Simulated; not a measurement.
## DyB2C2: Hubbard U from linear response

Wanted: U for Dy in DyB2C2 without fitting to experiment.

Calculated with an electronic-structure code; functionals named at each step; plane waves, collinear spin, no spin–orbit coupling.

In doubt: a part-filled 4f shell, where there is one, can sit in one of many states, so energies may not be the lowest and differences between runs may mislead.

### Step 1. The starting structure

It takes space group P4/mbm (No. 127, tetragonal). The conventional cell has a = 5.342 Å, b = 5.342 Å, c = 3.542 Å, α = 90.00°, β = 90.00°, γ = 90.00°. Nearest to Dy lie 8 C at 2.67 Å and 8 B at 2.73 Å. Nearest to B lie 3 C at 1.52 to 1.60 Å and 1 B at 2.05 Å and 4 Dy at 2.73 Å. Nearest to C lie 3 B at 1.52 to 1.60 Å and 1 C at 2.46 Å and 4 Dy at 2.67 Å. Farther neighbours are not listed.

As a file:

```cif
data_structure
_symmetry_space_group_name_H-M 'P4/mbm'
_symmetry_Int_Tables_number 127
_cell_length_a 5.3420
_cell_length_b 5.3420
_cell_length_c 3.5420
_cell_angle_alpha 90.000
_cell_angle_beta 90.000
_cell_angle_gamma 90.000
_cell_volume 101.08
loop_
_atom_site_label
_atom_site_type_symbol
_atom_site_symmetry_multiplicity
_atom_site_Wyckoff_symbol
_atom_site_fract_x
_atom_site_fract_y
_atom_site_fract_z
_atom_site_occupancy
Dy1 Dy 2 a 0.00000 0.00000 0.00000 1
B1 B 4 h 0.36400 0.86400 0.50000 1
C1 C 4 h 0.16300 0.66300 0.50000 1
```

Open 4f shells have many stationary orbital fillings and no spin–orbit coupling acts here, so energy differences of a few meV can stem from the filling and not from the order.

### Step 2. The magnetic state

The response depends on the magnetic state, so a state is chosen first, with a typed U.

2 starts were run under PBE with U = 6.12 eV on Dy f; the lowest per atom is taken, and its run is shown. Energies are taken at zero occupation width.

Contents of input.yaml:

```yaml
crystal:
  lattice:
    - [5.342, 0.0, 0.0]
    - [0.0, 5.342, 0.0]
    - [0.0, 0.0, 3.542]
  atoms:
    - { symbol: Dy, position: [0.0, 0.0, 0.0], spin: 5.0 }
    - { symbol: Dy, position: [0.5, 0.5, 0.0], spin: -5.0 }
    - { symbol: B, position: [0.364, 0.864, 0.5] }
    - { symbol: B, position: [0.136, 0.364, 0.5] }
    - { symbol: B, position: [0.636, 0.136, 0.5] }
    - { symbol: B, position: [0.864, 0.636, 0.5] }
    - { symbol: C, position: [0.163, 0.663, 0.5] }
    - { symbol: C, position: [0.337, 0.163, 0.5] }
    - { symbol: C, position: [0.837, 0.337, 0.5] }
    - { symbol: C, position: [0.663, 0.837, 0.5] }
magnetization:
  spin_polarized: true
kpoints:
  mp_grid: { grid: [7, 7, 11] }
hamiltonian:
  xc: pbe
  hubbard: { sites: [{ species: Dy, l: f, u_eff: 6.12 }] }
scf:
  occupations: { method: fermi_dirac, width: 0.1 }
output:
  eigenvalues: true
  write_density: true
  write_potential: true
  elf: true
  volumetric_format: npy
```

Run with:

```sh
$ dft run input.yaml --threads 4 --pin off --max-ram 9216MiB --backend cpu --events-out ev --progress --plain --runs-dir out
```

Numbers of over 12 decimals in the logs are rounded to 6 here.

Log:

```text
Dy: projections on atomic orbitals take those of the free atom [Kr 4d10] 4f10 5s2 5p6 5d0 6s2, of charge +0.00 (hamiltonian.pseudopotentials.projection_atoms); the dataset's partial waves leave at most 3.1e-4 of an orbital's norm unspanned inside its sphere
B: projections on atomic orbitals take those of the free atom [He] 2s2 2p1, of charge +0.00 (hamiltonian.pseudopotentials.projection_atoms); the dataset's partial waves leave at most 3.0e-9 of an orbital's norm unspanned inside its sphere
C: projections on atomic orbitals take those of the free atom [He] 2s2 2p2, of charge +0.00 (hamiltonian.pseudopotentials.projection_atoms); the dataset's partial waves leave at most 3.7e-9 of an orbital's norm unspanned inside its sphere
Engine: dft, aarch64-unknown-linux-gnu
Pseudopotentials: kind: paw
Pseudopotential: Dy, paw, valence charge 20, recommended cutoff 420 eV (normal), Dy.paw
Pseudopotential: B, paw, valence charge 3, recommended cutoff 420 eV (normal), B.paw
Pseudopotential: C, paw, valence charge 4, recommended cutoff 420 eV (normal), C.paw
Functional definition: PBE
  parameter kappa = 0.804
  parameter beta = 0.066725
  exchange = pbe_x(kappa = kappa, mu = beta*pi^2/3)
  correlation = pbe_c(beta = beta)
Crystal: 10 atoms, lattice volume = 101.078 Å³
Basis set: ecut = 420 eV, 1947 PW (Γ)
Bands: 53, of which v1, the nominal top of the filled ones, is band 34 counted from 1 (33 counted from 0)
Symmetry: 8 space group operations
Space group: P4/m (ITA 83), of the structure as read, at distance tolerance 4.7e-5 Å
[...]
Per-site moments (μB) at R_I (Å): [(4.995948, 1.101889), (-4.995949, 1.101889), (-0.000248305, 0.626381), (0.000248049, 0.626381), (-0.000248305, 0.626381), (0.000248049, 0.626381), (3.7362881674988835e-5, 0.626381), (-3.7247904172705326e-5, 0.626381), (3.736288167482376e-5, 0.626381), (-3.724790417265203e-5, 0.626381)]
Free energy (F): -22841.032181 eV
Harris-Foulkes:  -22841.032181 eV  (|F-HF|=4.21e-9)
Internal energy: -22840.973810 eV  (E = F + TS)
E sigma→0 (E₀):  -22841.002995 eV
Entropy (-TS):   -0.058371 eV (-5.837 meV/atom)
Fermi energy:    14.048001 eV
--- Per-component energies (eV) ---
  E_band       = 99.013832
  E_kinetic    = 1322.440342
  E_local      = -7004.141401  (includes V_loc(G=0)·N_el)
  E_nonlocal   = 1647.280968
  E_hartree    = 2838.489590
  E_xc         = -702.986690
  E_vxc        = -832.528912  (∫ρ·V_xc dr)
  E_hubbard    = 0.561966  (on-site DFT+U / exact-exchange correction)
  E_vhub       = -54.152188  (the Hubbard potential's part of the band-sum identity)
  E_paw        = -14499.452722  (= ΣΔE_a)
  E_vpaw       = -656.862627  (= ΣTr[D̂ρ^β])
  E_aug_tail   = 0.000018  (compensation charges beyond the density's cutoff)
  E_ewald      = -6443.165880
  E_smearing   = -0.058371  (= −TS)
  E_closure    = 0.000000  (closes the sum)
  Σ components = -22841.032181   (vs F -22841.032181, Δ=0.00e0)
--- Band table (eV; the first three rows and the last of 300) ---
  k-point 0 ↑: bands = [... 30 lower, 11.9410, 11.9742, 12.1120, 13.0189, 14.7198, 15.0500, 15.2325, 15.6473, ... 15 higher]
  k-point 1 ↑: bands = [... 30 lower, 11.6743, 11.9203, 11.9512, 13.4255, 14.3146, 15.1081, 15.4083, 15.6528, ... 15 higher]
  k-point 2 ↑: bands = [... 30 lower, 11.4636, 11.8733, 11.8982, 13.3735, 14.3642, 15.1258, 15.2315, 15.6704, ... 15 higher]
  k-point 149 ↓: bands = [... 30 lower, 10.5719, 10.7224, 10.9454, 12.6597, 13.5273, 15.1569, 15.2071, 15.7020, ... 15 higher]
Occupation matrices written to <dir>
[key lines of the parts left out:]
SCF converged after 17 iterations (8 of them in the search for the orbital order of the open f shells)
Magnetization: -0.0000 μB (34.0000 up, 34.0000 down)
```

It took 1.7 min on 4 threads of Arm Neoverse V2, shared host; peak memory 1.4 GiB.

```
         start  atoms        final state  energy (meV an atom)
   parallel ++     10      ferromagnetic                   0.3
compensated +−     10  antiferromagnetic                   0.0
```

Spin moment in the sphere by atom:

```csv
atom,spin moment in the sphere (μB)
Dy1,5.00
Dy2,-5.00
B3,0.00
B4,0.00
B5,0.00
B6,0.00
C7,0.00
C8,0.00
C9,0.00
C10,0.00
```

Spin density of the compensated +− start:

Spin density in the ab plane at fractional z = 0.500, with atoms of B and C within 0.2 Å of it.

Values in units of 1e-3 e/Å³, 15 rows by 15 columns, each cell a mean:
```
 4.0  3.3  1.5 -0.9 -2.6 -1.5 -0.3 -0.2 -0.1 -0.7 -2.8 -2.9 -0.3  2.3  3.8
 2.6  1.8  0.2 -1.7 -2.7 -0.8  0.3  0.6  0.6  0.1 -3.2 -4.9 -1.7  1.0  2.4
 0.2 -0.9 -2.3 -2.6 -1.5  1.0  1.9  2.1  2.7  3.3  0.2 -3.8 -2.5 -0.8  0.2
-2.1 -3.8 -5.1 -2.2  1.1  2.2  2.1  1.9  2.7  4.8  4.2  0.2 -1.8 -2.2 -1.9
-2.3 -3.0 -2.3  2.7  3.8  1.5  0.1 -0.4  0.1  1.4  2.6  2.3  0.3 -1.6 -2.1
-0.5 -0.2  1.2  4.9  3.5 -0.1 -2.1 -2.8 -2.5 -1.4  0.7  2.4  2.0  0.2 -0.3
 0.1  0.3  1.6  3.2  1.7 -1.3 -3.3 -4.1 -3.9 -2.6 -0.3  2.0  2.3  0.8  0.2
 0.2  0.4  1.5  2.5  1.1 -1.6 -3.5 -4.2 -4.0 -2.8 -0.2  2.2  2.5  0.9  0.2
 0.0  0.2  1.2  2.6  1.4 -1.0 -2.7 -3.5 -3.3 -2.0  0.8  3.8  3.1  0.6 -0.1
-1.3 -1.0  0.1  2.2  2.3  0.8 -0.7 -1.5 -1.5 -0.4  2.2  5.3  2.7 -0.9 -1.5
-2.4 -2.5 -2.0  0.0  2.6  4.1  2.7  1.3  1.1  1.7  2.4  1.7 -3.0 -5.3 -3.4
-0.8 -1.1 -1.9 -2.6 -0.6  4.7  4.1  2.7  2.3  2.3  0.9 -1.5 -3.5 -3.3 -1.6
 1.7  1.1 -0.7 -3.6 -5.1  0.0  1.4  1.4  1.1  0.7 -1.3 -2.5 -1.6  0.0  1.2
 3.6  2.8  0.8 -2.3 -4.3 -1.5 -0.1  0.0 -0.1 -0.4 -2.2 -2.2 -0.2  1.9  3.2
 4.3  3.6  1.6 -1.0 -2.7 -1.7 -0.4 -0.2 -0.2 -0.7 -2.3 -1.9  0.3  2.6  4.0
```
Columns run along a (5.3 Å), rows up along b (5.3 Å). Atoms in or near the plane, at fractional coordinates: B at (0.36, 0.86), B at (0.14, 0.36), B at (0.64, 0.14), B at (0.86, 0.64), C at (0.16, 0.66), C at (0.34, 0.16), C at (0.84, 0.34), C at (0.66, 0.84).

### Step 3. PBE

A run without U, to see what the plain functional makes of this start.

input.yaml, as its differences from that of step 2:

```diff
@@ -6,4 +6,4 @@
   atoms:
-    - { symbol: Dy, position: [0.0, 0.0, 0.0], spin: 5.0 }
-    - { symbol: Dy, position: [0.5, 0.5, 0.0], spin: -5.0 }
+    - { symbol: Dy, position: [0.0, 0.0, 0.0], spin: 5.5 }
+    - { symbol: Dy, position: [0.5, 0.5, 0.0], spin: -5.5 }
     - { symbol: B, position: [0.364, 0.864, 0.5] }
@@ -19,6 +19,5 @@
 kpoints:
-  mp_grid: { grid: [7, 7, 11] }
+  mp_grid: { grid: [8, 8, 12] }
 hamiltonian:
   xc: pbe
-  hubbard: { sites: [{ species: Dy, l: f, u_eff: 6.12 }] }
 scf:
@@ -27,5 +26 @@
   eigenvalues: true
-  write_density: true
-  write_potential: true
-  elf: true
-  volumetric_format: npy
```

Log:

```text
Warning: where an SCF of this run starts from atoms to list the orders of its open shells, Dy (site 0, from 0) starts with 4.54 μB on its 4f shell and 0.54 μB on its 5d shell, in the place of the 5.50 μB that the deck gives it: its open shells can hold no more by Hund's first rule. To start from spheres of the given moment, type scf.initial_density.shell_occupations: []
[...]
Crystal: 10 atoms, lattice volume = 101.078 Å³
Basis set: ecut = 420 eV, 1947 PW (Γ)
Bands: 50, of which v1, the nominal top of the filled ones, is band 34 counted from 1 (33 counted from 0)
Symmetry: 8 space group operations
[...]
k-points: 126 of 768
[...]
Starting moments: Σ|m| = 11 μB on 2 of 10 sites
[...]
SCF iter   1: F=—  HF=-22844.777629 eV  |F-HF|=—  |Δ(HF+E_count)|=         —  Δρ=4.52e-2 (↑4.52e-2 ↓4.52e-2)  dr2=8.95e0  dr2_m=1.34e-1  M=-0.000 μB ∫|m|=9.308 μB  β_m=0.30  ethr=3.10e-3  ⟨swp⟩=5.9  Hψ=53402  notcnv=0  defer=290
[...]
SCF iter  23: F=-22842.524919 eV  HF=-22842.524919 eV  |F-HF|=1.02e-7  |Δ(HF+E_count)|=   2.16e-9  Δρ=8.05e-6 (↑8.05e-6 ↓4.29e-6)  dr2=9.21e-8  dr2_m=1.79e-8  M=0.000 μB ∫|m|=9.432 μB  ethr=1.02e-12  ⟨swp⟩=10.3  Hψ=50352  notcnv=0
SCF 1 converged in 23 iterations: F = -22842.524919 eV  dr2 = 9.21e-8
[...]
Symmetry: 4 space group operations
k-points: 238 of 768
[...]
iteration 6: the lowest order of the open f orbitals that was found in this iteration's bands is taken; the next order that was found lies 13 meV over it there
[...]
SCF 2 converged in 19 iterations: F = -22842.641475 eV  dr2 = 2.31e-9
[...]
Symmetry: 2 space group operations
k-points: 388 of 768
[...]
Starting moments: Σ|m| = 11 μB on 2 of 10 sites; this step starts from the density that it was given
[...]
SCF 3 converged in 5 iterations: F = -22842.641475 eV  dr2 = 1.27e-8
SCF converged after 19 iterations
Magnetization: -0.0000 μB (34.0000 up, 34.0000 down)
Absolute magnetization: 9.3732 μB (∫|ρ↑−ρ↓|, with the PAW one-centre terms)
[...]
Per-site moments (μB) at R_I (Å): [(4.626724, 1.101889), (-4.626733, 1.101889), (-5.315402648451748e-9, 0.626381), (1.7756547251906483e-8, 0.626381), (-5.315402745095486e-9, 0.626381), (1.7756547368278854e-8, 0.626381), (-1.2852263230205542e-8, 0.626381), (-1.161621478523905e-8, 0.626381), (-1.2852263155654167e-8, 0.626381), (-1.1616214849569832e-8, 0.626381)]
Free energy (F): -22842.641475 eV
[...]
Internal energy: -22842.376203 eV  (E = F + TS)
E sigma→0 (E₀):  -22842.508839 eV
Entropy (-TS):   -0.265272 eV (-26.527 meV/atom)
Fermi energy:    13.639783 eV
[...]
--- Band table (eV; the first three rows and the last of 476) ---
  k-point 0 ↑: bands = [... 30 lower, 12.0007, 13.1980, 13.4612, 13.5449, 13.5502, 14.2285, 14.3671, 14.4363, ... 12 higher]
  k-point 1 ↑: bands = [... 30 lower, 11.8439, 13.3055, 13.4425, 13.5384, 13.7341, 14.0724, 14.3694, 14.4355, ... 12 higher]
  k-point 2 ↑: bands = [... 30 lower, 11.8028, 13.2089, 13.3517, 13.5231, 13.7857, 14.3737, 14.4352, 14.4892, ... 12 higher]
  k-point 237 ↓: bands = [... 30 lower, 10.9967, 13.2964, 13.4538, 13.6325, 13.9722, 14.1506, 14.3606, 14.3954, ... 12 higher]
```

It took 4.1 min on 4 threads; peak memory 2.5 GiB.

Numbers from this step:

```
net moment     : 0 μB
final state    : antiferromagnetic
largest moment : 4.627 μB
```

### Step 4. A changed input

The input is changed on purpose, to see how the run answers a poor choice.

input.yaml, as its differences from that of step 3:

```diff
@@ -24,2 +24,4 @@
   occupations: { method: fermi_dirac, width: 0.1 }
+  convergence: { dr2_threshold: 1.0e-20 }
+  max_iter: 80
 output:
```

Log:

```text
Warning: where an SCF of this run starts from atoms to list the orders of its open shells, Dy (site 0, from 0) starts with 4.54 μB on its 4f shell and 0.54 μB on its 5d shell, in the place of the 5.50 μB that the deck gives it: its open shells can hold no more by Hund's first rule. To start from spheres of the given moment, type scf.initial_density.shell_occupations: []
Warning: where an SCF of this run starts from atoms to list the orders of its open shells, Dy (site 1, from 0) starts with -4.54 μB on its 4f shell and -0.54 μB on its 5d shell, in the place of the -5.50 μB that the deck gives it: its open shells can hold no more by Hund's first rule. To start from spheres of the given moment, type scf.initial_density.shell_occupations: []
Engine: dft, aarch64-unknown-linux-gnu
Pseudopotentials: kind: paw
Pseudopotential: Dy, paw, valence charge 20, recommended cutoff 420 eV (normal), Dy.paw
Pseudopotential: B, paw, valence charge 3, recommended cutoff 420 eV (normal), B.paw
Pseudopotential: C, paw, valence charge 4, recommended cutoff 420 eV (normal), C.paw
Functional definition: PBE
  parameter kappa = 0.804
  parameter beta = 0.066725
  exchange = pbe_x(kappa = kappa, mu = beta*pi^2/3)
  correlation = pbe_c(beta = beta)
Crystal: 10 atoms, lattice volume = 101.078 Å³
Basis set: ecut = 420 eV, 1947 PW (Γ)
Bands: 50, of which v1, the nominal top of the filled ones, is band 34 counted from 1 (33 counted from 0)
Symmetry: 8 space group operations
Space group: P4/m (ITA 83), of the structure as read, at distance tolerance 4.7e-5 Å
[...]
Free energy (F): -22842.524919 eV
Harris-Foulkes:  -22842.524919 eV  (|F-HF|=3.64e-12)
Internal energy: -22842.225814 eV  (E = F + TS)
E sigma→0 (E₀):  -22842.375367 eV
Entropy (-TS):   -0.299105 eV (-29.910 meV/atom)
Fermi energy:    13.634175 eV
--- Per-component energies (eV) ---
  E_band       = 201.638369
  E_kinetic    = 1307.855143
  E_local      = -7082.175948  (includes V_loc(G=0)·N_el)
  E_nonlocal   = 1696.615761
  E_hartree    = 2901.588533
  E_xc         = -695.691638
  E_vxc        = -823.264819  (∫ρ·V_xc dr)
  E_paw        = -14527.251807  (= ΣΔE_a)
  E_vpaw       = -700.568855  (= ΣTr[D̂ρ^β])
  E_aug_tail   = 0.000021  (compensation charges beyond the density's cutoff)
  E_ewald      = -6443.165880
  E_smearing   = -0.299105  (= −TS)
  E_closure    = -0.000000  (closes the sum)
  Σ components = -22842.524919   (vs F -22842.524919, Δ=0.00e0)
--- Band table (eV; the first three rows and the last of 252) ---
  k-point 0 ↑: bands = [... 30 lower, 12.0268, 13.1875, 13.4708, 13.4708, 13.5506, 14.3311, 14.3311, 14.5267, ... 12 higher]
  k-point 1 ↑: bands = [... 30 lower, 11.8404, 13.4697, 13.4697, 13.4855, 13.4951, 14.3077, 14.3245, 14.3245, ... 12 higher]
  k-point 2 ↑: bands = [... 30 lower, 11.8014, 13.2932, 13.4675, 13.4675, 13.8066, 14.0477, 14.3107, 14.3107, ... 12 higher]
  k-point 125 ↓: bands = [... 30 lower, 11.0180, 13.4648, 13.4648, 13.6281, 13.9357, 14.1702, 14.2522, 14.2522, ... 12 higher]
Error: SIGTERM received: cancelled ahead of the end of the searches for a lower state and the checks behind the self-consistent cycle: the result that stood is reported, with what was made of it, and may lie above the state on which the run would have ended. Run again (if it sets checkpoint.write, name a new directory there), the deck makes the searches and checks
[key lines of the parts left out:]
SCF converged after 51 iterations
Magnetization: 0.0000 μB (34.0000 up, 34.0000 down)
```

Elapsed: 4 min, on 4 threads; peak memory 1.7 GiB.

The run was stopped unfinished when the time set aside for it ran out, so what it printed is not taken as a result.

(Part 1 of 2 ends here.)

[Logs and program files are shortened in this print: banners, set-up blocks, solver, clock and traceback lines can be left out without a mark of their own.]

[Logs are printed without paths, hosts, clocks, repeated set-up lines and the standing remarks that a program may print on its own settings, such as how far it seeks lower states.]

[Hosts, paths, dates, database ids (printed as entryN), source tags and the programs' standing remarks are cut or masked in the printed files.]

[Where a cell is said to come from a database of computed structures, the database is the Materials Project.]
